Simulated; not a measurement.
**H_i (bond centre, by S) (+1) in a 54-atom cell of ZnS (F-43m)**

Wanted: the geometry of H_i (bond centre, by S) at charge +1 in ZnS (F-43m), and the states that it brings. We take a cell of 54 host atoms with 1 H put in.

Method: plane-wave PAW DFT, r2SCAN; relaxation and single points of a defect supercell at fixed charge in a uniform background.

**1. The starting structure**

The cell holds 55 atoms: 27 Zn, 27 S and 1 H. Its edges and angles: a = 11.435 Å, b = 11.435 Å, c = 11.435 Å, α = 60.0°, β = 60.0°, γ = 60.0°. It derives from ZnS (space group F-43m). Nearest the centre at fractional (0.292, 0.625, 0.625): H55 at 0.00 Å, Zn35 at 1.17 Å, S10 at 1.17 Å, S28 at 2.94 Å, S16 at 2.94 Å, S12 at 2.94 Å, Zn29 at 2.94 Å, Zn33 at 2.94 Å. The cell carries charge +1.

Structure file:

```xyz
55
Lattice="0.0000 8.0855 8.0855 8.0855 0.0000 8.0855 8.0855 8.0855 0.0000" Properties=species:S:1:pos:R:3 pbc="T T T"
Zn    0.0000    0.0000    0.0000
S     4.0427    4.0427    4.0427
Zn    2.6952    2.6952    0.0000
S     6.7379    6.7379    4.0427
Zn    5.3903    5.3903    0.0000
S     9.4331    9.4331    4.0427
Zn    2.6952    0.0000    2.6952
S     6.7379    4.0427    6.7379
Zn    5.3903    2.6952    2.6952
S     9.4331    6.7379    6.7379
Zn    8.0855    5.3903    2.6952
S    12.1282    9.4331    6.7379
Zn    5.3903    0.0000    5.3903
S     9.4331    4.0427    9.4331
Zn    8.0855    2.6952    5.3903
S    12.1282    6.7379    9.4331
Zn   10.7806    5.3903    5.3903
S    14.8234    9.4331    9.4331
Zn    0.0000    2.6952    2.6952
S     4.0427    6.7379    6.7379
Zn    2.6952    5.3903    2.6952
S     6.7379    9.4331    6.7379
Zn    5.3903    8.0855    2.6952
S     9.4331   12.1282    6.7379
Zn    2.6952    2.6952    5.3903
S     6.7379    6.7379    9.4331
Zn    5.3903    5.3903    5.3903
S     9.4331    9.4331    9.4331
Zn    8.0855    8.0855    5.3903
S    12.1282   12.1282    9.4331
Zn    5.3903    2.6952    8.0855
S     9.4331    6.7379   12.1282
Zn    8.0855    5.3903    8.0855
S    12.1282    9.4331   12.1282
Zn   10.7806    8.0855    8.0855
S    14.8234   12.1282   12.1282
Zn    0.0000    5.3903    5.3903
S     4.0427    9.4331    9.4331
Zn    2.6952    8.0855    5.3903
S     6.7379   12.1282    9.4331
Zn    5.3903   10.7806    5.3903
S     9.4331   14.8234    9.4331
Zn    2.6952    5.3903    8.0855
S     6.7379    9.4331   12.1282
Zn    5.3903    8.0855    8.0855
S     9.4331   12.1282   12.1282
Zn    8.0855   10.7806    8.0855
S    12.1282   14.8234   12.1282
Zn    5.3903    5.3903   10.7806
S     9.4331    9.4331   14.8234
Zn    8.0855    8.0855   10.7806
S    12.1282   12.1282   14.8234
Zn   10.7806   10.7806   10.7806
S    14.8234   14.8234   14.8234
H    10.1069    7.4117    7.4117
```

Known beforehand: the electronic dielectric constant, 6.09, and the static one, 9.21, computed on the host (DFPT, PBEsol, on the r2SCAN cell), and a cell off the functional's own equilibrium shifts the ionic part.

The cell's shortest repeat is 11.4 Å.

**2. Geometry, r2SCAN**

Random displacements of about 0.05 Å break the site symmetry at the start, so that the relaxation can reach a distorted minimum if there is one. Forces are taken at one point at (¼, ¼, ¼). The cell holds 1 electron fewer than the neutral one, with a uniform background that keeps it neutral on the whole.

qp1.relax/input.yaml reads:

```yaml
crystal:
  lattice:
    - [0.0, 2.69516123, 2.69516123]
    - [2.69516123, 0.0, 2.69516123]
    - [2.69516123, 2.69516123, 0.0]
  atoms:
    - { symbol: Zn, position: [0.0, 0.0, 0.0] }
    - { symbol: S, position: [0.75, 0.75, 0.75] }
  supercell: [3, 3, 3]
  defects: [{ interstitial: { symbol: H, position: [0.291667, 0.625, 0.625] } }]
total_charge: 1
basis:
  ecutwfc: 500
  xc_grid: 2
hamiltonian:
  xc: r2scan
  pseudopotentials: { kind: paw, paw: { folder: soft_1 } }
kpoints:
  mp_grid: { grid: [1, 1, 1], shift: [0.25, 0.25, 0.25] }
scf:
  occupations: { method: fixed }
  max_iter: 100
output:
  forces: true
  charged_corrections: { epsilon: 6.09, static_epsilon: 9.21 }
relax:
  f_tol: 0.02
  max_steps: 80
  random_displacement: { amplitude: 0.05, seed: 410 }
checkpoint:
  write: "../qp1.relax.run"
  compress: false
  write_wavefunctions: true
  write_every: 100000
```

Started as:

```bash
$ dft run input.yaml --threads 4 --pin off --max-ram 15073MiB --backend cpu --events-out ev --progress --plain --runs-dir out
```

Numbers of over 12 decimals in the logs are rounded to 6 here.

Log:

```text
[... repeated set-up lines and file paths are left out, and long positions are rounded to six places ...]
Engine: dft, aarch64-unknown-linux-gnu
Pseudopotentials: kind: paw
Pseudopotential: Zn, paw, valence charge 12, recommended cutoff 500 eV (meta_gga), soft_1/Zn.paw
Pseudopotential: S, paw, valence charge 6, recommended cutoff 500 eV (meta_gga), soft_1/S.paw
Pseudopotential: H, paw, valence charge 1, recommended cutoff 500 eV (meta_gga), soft_1/H.paw
Functional definition: r2SCAN
  parameter k0 = 0.174
  parameter k1 = 0.065
  parameter a1 = 4.9479
  exchange = r2scan_x(k0 = k0, k1 = k1, a1 = a1)
  correlation = r2scan_c
Crystal: 55 atoms, lattice volume = 1057.178 Å³
Basis set: ecut = 500 eV, 26813 PW (Γ), exchange–correlation on 180×180×180 points (8 copies of the dense FFT grid, shifted against one another)
Bands: 298, of which v1, the nominal top of the filled ones, is band 243 counted from 1 (242 counted from 0)
Symmetry: 1 space group operations
k-points: 1
Non-local potential: Zn, projectors of the file, l = 0: 2, l = 1: 2, l = 2: 3, l = 3: 1
Non-local potential: S, projectors of the file, l = 0: 2, l = 1: 2, l = 2: 1
Non-local potential: H, projectors of the file, l = 0: 2, l = 1: 1
PAW form: soft (Blöchl's): semilocal exchange-correlation on the pseudo side does not see the compensation charge
PAW frozen core: Zn, regenerated for the run's functional (the file was generated under x = pbe(κ = 0.804, μ = 0.219515), c = pbe(β = 0.066725))
PAW frozen core: S, regenerated for the run's functional (the file was generated under x = pbe(κ = 0.804, μ = 0.219515), c = pbe(β = 0.066725))
PAW one-centre angular grid: Zn, 590 points (default); XC on 160 Gauss nodes
PAW one-centre angular grid: S, 302 points (default); XC on 160 Gauss nodes
PAW one-centre angular grid: H, 302 points (default); XC on 160 Gauss nodes
Initial density: superposition of atomic densities (chi_scale 0.1, normalization cell, long waves kept (reshape's long-wave potential 0.03 eV rms))
Initial wavefunctions: pseudopotential atomic-orbital guess
Functional: x = r2scan, c = r2scan; τ floored in thin density (d = 2e-4 eV/Å³)
SCF iter   1: F=—  HF=-114320.893647 eV  |F-HF|=—  |Δ(HF+E_count)|=         —  Δρ=6.29e-2  dr2=2.35e1  dr2_τ=5.33e-1  ethr=3.10e-3  ⟨swp⟩=5.0  Hψ=1272  notcnv=0  defer=51
preconditioner: auto → Resta (q_TF=auto, 2.397 Å⁻¹)  ε∞=5.3  [insulator: Δε(μ)=3.249 eV  Ē_g=12.165 eV  n_scr=258 (ndim 8)  ℏωp=25.2 eV  f_vac=0.000  ε∞_Penn≈5.3]
SCF iter   2: F=—  HF=-114317.324454 eV  |F-HF|=—  |Δ(HF+E_count)|=    3.57e0  Δρ=2.01e-2  dr2=3.81e0  dr2_τ=6.49e-2  ethr=3.10e-3  ⟨swp⟩=3.0  Hψ=544  notcnv=0  defer=51
SCF iter   3: F=—  HF=-114317.227767 eV  |F-HF|=—  |Δ(HF+E_count)|=   9.67e-2  Δρ=1.41e-2  dr2=1.58e0  dr2_τ=1.59e-2  ethr=7.83e-4  ⟨swp⟩=3.0  Hψ=543  notcnv=0  defer=53
SCF iter   4: F=—  HF=-114317.164002 eV  |F-HF|=—  |Δ(HF+E_count)|=   6.38e-2  Δρ=4.56e-3  dr2=1.44e-1  dr2_τ=1.53e-3  ethr=3.26e-4  ⟨swp⟩=3.0  Hψ=494  notcnv=0  defer=53
SCF iter   5: F=—  HF=-114317.192002 eV  |F-HF|=—  |Δ(HF+E_count)|=   2.80e-2  Δρ=1.53e-3  dr2=1.35e-2  dr2_τ=4.11e-4  ethr=2.97e-5  ⟨swp⟩=3.0  Hψ=585  notcnv=0  defer=53
SCF iter   6: F=—  HF=-114317.191369 eV  |F-HF|=—  |Δ(HF+E_count)|=   6.33e-4  Δρ=6.95e-4  dr2=2.94e-3  dr2_τ=3.30e-5  ethr=2.77e-6  ⟨swp⟩=3.0  Hψ=510  notcnv=0  defer=53
SCF iter   7: F=—  HF=-114317.191999 eV  |F-HF|=—  |Δ(HF+E_count)|=   6.31e-4  Δρ=2.53e-4  dr2=5.67e-4  dr2_τ=8.26e-6  ethr=6.04e-7  ⟨swp⟩=2.0  Hψ=516  notcnv=0  defer=53
SCF iter   8: F=—  HF=-114317.192121 eV  |F-HF|=—  |Δ(HF+E_count)|=   1.21e-4  Δρ=7.26e-5  dr2=4.11e-5  dr2_τ=8.62e-7  ethr=1.17e-7  ⟨swp⟩=3.0  Hψ=496  notcnv=0  defer=53
SCF iter   9: F=—  HF=-114317.192130 eV  |F-HF|=—  |Δ(HF+E_count)|=   9.70e-6  Δρ=6.87e-5  dr2=2.51e-5  dr2_τ=2.48e-7  ethr=2.06e-9  ⟨swp⟩=6.0  Hψ=1399  notcnv=0
SCF iter  10: F=-114317.192120 eV  HF=-114317.192121 eV  |F-HF|=6.88e-7  |Δ(HF+E_count)|=   9.47e-6  Δρ=1.53e-5  dr2=1.85e-6  dr2_τ=2.69e-8  ethr=2.06e-9  ⟨swp⟩=4.0  Hψ=1198  notcnv=0
SCF 1 converged in 10 iterations: F = -114317.192120 eV  dr2 = 1.85e-6
  greatest PAW one-centre occupation: 0.985 electrons in one spin orbital (limit 2), on the Zn atom at site 34 (counted from 0), in its partial waves of l = 2
relax step   1: F+E_penalty+E_count = -114317.19212007 eV  Δ(F+E_penalty+E_count) = +0.000e0 eV  max|allowed force component| = 8.420e0 eV/Å  Δτ_max = 0.0000 Å  (10 SCF iters, dr2 threshold 1.00e-5 eV, accepted)
[... the SCF cycles and remarks between the steps are left out from here to the last step ...]
relax step   2: F+E_penalty+E_count = -114319.96971166 eV  Δ(F+E_penalty+E_count) = -2.778e0 eV  max|allowed force component| = 4.670e0 eV/Å  Δτ_max = 0.1291 Å  (6 SCF iters, dr2 threshold 1.00e-4 eV, accepted)
relax step   3: F+E_penalty+E_count = -114321.52486543 eV  Δ(F+E_penalty+E_count) = -1.555e0 eV  max|allowed force component| = 1.695e0 eV/Å  Δτ_max = 0.1950 Å  (6 SCF iters, dr2 threshold 1.00e-4 eV, accepted)
relax step   4: F+E_penalty+E_count = -114321.96699975 eV  Δ(F+E_penalty+E_count) = -4.421e-1 eV  max|allowed force component| = 6.413e-1 eV/Å  Δτ_max = 0.1879 Å  (6 SCF iters, dr2 threshold 1.00e-4 eV, accepted)
relax step   5: F+E_penalty+E_count = -114322.08336986 eV  Δ(F+E_penalty+E_count) = -1.164e-1 eV  max|allowed force component| = 1.623e-1 eV/Å  Δτ_max = 0.2000 Å  (6 SCF iters, dr2 threshold 5.42e-5 eV, accepted)
relax step   6: F+E_penalty+E_count = -114322.10420417 eV  Δ(F+E_penalty+E_count) = -2.083e-2 eV  max|allowed force component| = 1.227e-1 eV/Å  Δτ_max = 0.1117 Å  (6 SCF iters, dr2 threshold 1.69e-6 eV, accepted)
relax step   7: F+E_penalty+E_count = -114322.10694512 eV  Δ(F+E_penalty+E_count) = -2.741e-3 eV  max|allowed force component| = 1.586e-1 eV/Å  Δτ_max = 0.0381 Å  (6 SCF iters, dr2 threshold 9.64e-7 eV, accepted)
relax step   8: F+E_penalty+E_count = -114322.10940873 eV  Δ(F+E_penalty+E_count) = -2.464e-3 eV  max|allowed force component| = 9.086e-3 eV/Å  Δτ_max = 0.0106 Å  (4 SCF iters, dr2 threshold 1.44e-5 eV, accepted)
iter 1 solved again at ethr=1.39e-9 eV; its pass at ethr=3.10e-3 eV (dr2=6.76e-6 eV) is discarded
SCF iter   1: F=—  HF=-114322.109414 eV  |F-HF|=—  |Δ(HF+E_count)|=         —  Δρ=2.62e-5  dr2=6.76e-6  dr2_τ=8.69e-8  ethr=1.39e-9  ⟨swp⟩=1.0  Hψ=755  notcnv=0  defer=53
SCF iter   2: F=—  HF=-114322.109413 eV  |F-HF|=—  |Δ(HF+E_count)|=   1.29e-6  Δρ=1.08e-5  dr2=2.34e-6  dr2_τ=3.02e-8  ethr=1.39e-9  ⟨swp⟩=2.0  Hψ=463  notcnv=0  defer=53
SCF iter   3: F=—  HF=-114322.109413 eV  |F-HF|=—  |Δ(HF+E_count)|=   1.15e-7  Δρ=6.86e-6  dr2=1.19e-6  dr2_τ=8.11e-9  ethr=4.81e-10  ⟨swp⟩=2.0  Hψ=383  notcnv=0  defer=53
SCF iter   4: F=—  HF=-114322.109413 eV  |F-HF|=—  |Δ(HF+E_count)|=   4.29e-8  Δρ=2.57e-6  dr2=1.67e-7  dr2_τ=1.33e-9  ethr=2.44e-10  ⟨swp⟩=2.0  Hψ=490  notcnv=0  defer=53
SCF iter   5: F=-114322.109413 eV  HF=-114322.109413 eV  |F-HF|=5.75e-9  |Δ(HF+E_count)|=   1.02e-8  Δρ=8.74e-7  dr2=9.36e-9  dr2_τ=8.23e-11  ethr=2.06e-11  ⟨swp⟩=5.0  Hψ=1037  notcnv=0
SCF 9 converged in 5 iterations: F = -114322.109413 eV  dr2 = 9.36e-9
relax step   9: F+E_penalty+E_count = -114322.10941293 eV  Δ(F+E_penalty+E_count) = -4.200e-6 eV  max|allowed force component| = 8.972e-3 eV/Å  Δτ_max = 0.0000 Å  (5 SCF iters, accepted)
NSCF: frozen V_eff on 1 k-points
the band table was solved once a step of the walk had ended and its energy, with any forces and stress, was formed, with the checks that follow a solve (1284 applications of the Hamiltonian). They found nothing against the state; [...]
iter 1 solved again at ethr=1.93e-12 eV; its pass at ethr=3.10e-3 eV (dr2=9.36e-9 eV) is discarded
SCF iter   1: F=—  HF=-114322.109413 eV  |F-HF|=—  |Δ(HF+E_count)|=         —  Δρ=8.74e-7  dr2=9.35e-9  dr2_τ=8.20e-11  ethr=1.93e-12  ⟨swp⟩=2.0  Hψ=1071  notcnv=0
SCF iter   2: F=-114322.109413 eV  HF=-114322.109413 eV  |F-HF|=9.17e-10  |Δ(HF+E_count)|=   1.09e-9  Δρ=4.37e-7  dr2=3.86e-9  dr2_τ=3.71e-11  ethr=1.92e-12  ⟨swp⟩=4.0  Hψ=767  notcnv=0
SCF 10 converged in 2 iterations: F = -114322.109413 eV  dr2 = 3.86e-9
NSCF: frozen V_eff on 1 k-points
the band table was solved once a step of the walk had ended and its energy, with any forces and stress, was formed, with the checks that follow a solve (904 applications of the Hamiltonian). They found nothing against the state; [...]
SCF converged after 2 iterations
Free energy (F): -114322.109413 eV
Harris-Foulkes:  -114322.109413 eV  (|F-HF|=9.17e-10)
Internal energy: -114322.109413 eV  (E = F + TS)
E sigma→0 (E₀):  -114322.109413 eV
Fermi energy:    5.574521 eV
--- Per-component energies (eV) ---
  E_band       = -37.284976
  E_kinetic    = 6816.486328
  E_local      = -61469.092974  (includes V_loc(G=0)·N_el)
  E_nonlocal   = 23237.541466
  E_hartree    = 23521.780431
  E_xc         = -4160.248179
  E_vxc        = -3797.727587  (∫ρ·V_xc dr)
  E_paw        = -68400.059663  (= ΣΔE_a)
  E_vpaw       = -12052.212047  (= ΣTr[D̂ρ^β])
  E_aug_tail   = 0.001822  (compensation charges beyond the density's cutoff)
  E_vtau       = 184.157406  (kinetic-family band-sum trace: ∫τ·v_τ [+ j·A + Jᵃ·Aᵃ] dr)
  E_ewald      = -33860.624288
  E_core_change = -7.894357  (= ΣΔE_core)
  E_smearing   = -0.000000  (= −TS)
  E_closure    = -0.000000  (closes the sum)
  E_deformation_potential = 11.944846  (in the stress; not in F)
  Σ components = -114322.109413   (vs F -114322.109413, Δ=0.00e0)
--- Forces (eV/Å), atoms counted from 1 ---
  atom   1  Zn     0.00026286     0.00075565    -0.00005464
  atom   2  S     -0.00111519     0.00009883    -0.00081424
  [... 7 atoms left out ...]
  atom  10  S     -0.00895592    -0.00654846    -0.00733125
  [... 1 atom left out ...]
  atom  12  S     -0.00385803    -0.00296900     0.00208113
  [... 3 atoms left out ...]
  atom  16  S     -0.00275063     0.00220100    -0.00367404
  atom  17  Zn    -0.00421482    -0.00460818    -0.00345690
  [... 10 atoms left out ...]
  atom  28  S      0.00113284    -0.00295263    -0.00381176
  atom  29  Zn    -0.00278955    -0.00605116    -0.00322516
  [... 3 atoms left out ...]
  atom  33  Zn    -0.00198890    -0.00103136    -0.00116948
  [... 1 atom left out ...]
  atom  35  Zn    -0.00137021    -0.00378258    -0.00111520
  [... 11 atoms left out ...]
  atom  47  Zn     0.00053130    -0.00270928    -0.00190051
  [... 7 atoms left out ...]
  atom  55  H      0.00786741     0.00793050     0.00730495
  max |Σ_I F_I| component: 1.10e-3 eV/Å
--- Charged-cell corrections in eV (Makov–Payne, q = +1.000 e, ε = 9.210) ---
  F (periodic)     = -114322.109413  (uncorrected; the corrections below are reported, never added to it)
  E_corr1          = +0.221642  (monopole, q²α_M/2εL)
  F Makov-Payne    = -114321.887771  (F + E_corr1; no measured alignment; for a localised charge, not one spread in a band: unchecked)
  no potential alignment in this run, which stands beside a crystal: run the host's input off dft write-host-input, and read the two finished runs by dft place-levels (neither reads a slab, a wire or a sheet, whose cell leaves a vacuum)
--- Band table (eV) ---
  k-point 0: bands = ["-8.6442", "-7.9959", "-7.6514", "-7.4876", [... 290 left out ...] "12.8636", "12.9287", "12.9291", "12.9805"]
--- Relaxed structure (9 steps of the walk, 9 accepted, 0 SCFs on fresh bases) ---
  F+E_penalty+E_count = -114322.10941293 eV   max|allowed force component| = 8.972e-3 eV/Å
  atoms:
    - { symbol: Zn, position: [8.129733937280628e-5, 0.000269, 0.000339] }
    - { symbol: S, position: [0.249528, 0.249164, 0.249403] }
    [... 7 atoms left out ...]
    - { symbol: S, position: [0.237245, 0.570256, 0.570149] }
    [... 1 atom left out ...]
    - { symbol: S, position: [0.248816, 0.581774, 0.921508] }
    [... 3 atoms left out ...]
    - { symbol: S, position: [0.248950, 0.921275, 0.581993] }
    - { symbol: Zn, position: [-0.017183, 0.671068, 0.671118] }
    [... 10 atoms left out ...]
    - { symbol: S, position: [0.588406, 0.581887, 0.581973] }
    - { symbol: Zn, position: [0.338102, 0.315760, 0.671083] }
    [... 3 atoms left out ...]
    - { symbol: Zn, position: [0.337864, 0.670863, 0.315647] }
    [... 1 atom left out ...]
    - { symbol: Zn, position: [0.359084, 0.691928, 0.692299] }
    [... 11 atoms left out ...]
    - { symbol: Zn, position: [0.666946, 0.329243, 0.669618] }
    [... 7 atoms left out ...]
    - { symbol: H, position: [0.285747, 0.618727, 0.616861] }
```

Run time: 4.7 min. Hardware: 4 threads of Arm Neoverse V1, shared host; peak memory 2.9 GiB; 18 min of CPU time.

Relaxation path:

```csv
step,energy less that of the first step (eV),largest force component (eV/Å)
1,0.0000,8.4202
2,-2.7776,4.6704
3,-4.3327,1.6954
4,-4.7749,0.6413
5,-4.8912,0.1623
6,-4.9121,0.1227
7,-4.9148,0.1586
8,-4.9173,0.0091
9,-4.9173,0.0090
```

The atoms that moved most (Å, from the sites as typed, ahead of the random displacement, the mean shift of all atoms taken out):

```csv
atom,dx,dy,dz,length
Zn35,0.415,0.416,0.414,0.719
S10,-0.208,-0.209,-0.207,0.361
H55,-0.113,-0.113,-0.097,0.187
Zn33,-0.105,-0.105,0.072,0.165
Zn29,-0.102,0.075,-0.102,0.163
Zn17,0.075,-0.102,-0.102,0.163
S12,0.030,0.031,-0.021,0.048
S28,-0.019,0.031,0.031,0.048
```

The largest force component ends at 0.0090 eV/Å, within the tolerance of 0.02 eV/Å. The energy fell by 4.92 eV, counted from the randomly displaced start.

Neighbours of H55 at the end:

```csv
atom,distance (Å)
S10,1.342
Zn35,2.072
Zn33,2.970
Zn17,2.982
Zn29,2.982
S16,3.104
S28,3.105
S12,3.119
```

(Continued in part 2 of 2.)

[Logs are printed without paths, hosts, clocks, repeated set-up lines and the standing remarks that a program may print on its own settings, such as how far it seeks lower states.]

[Hosts, paths, dates, database ids (printed as entryN), source tags and the programs' standing remarks are cut or masked in the printed files.]

[A defect's name tells the site on which it was built; relaxed atoms can leave that site.]

[For some hosts the program warned that the k-mesh of the response run may be too coarse for force constants and the static dielectric constant; such warnings are not shown here.]
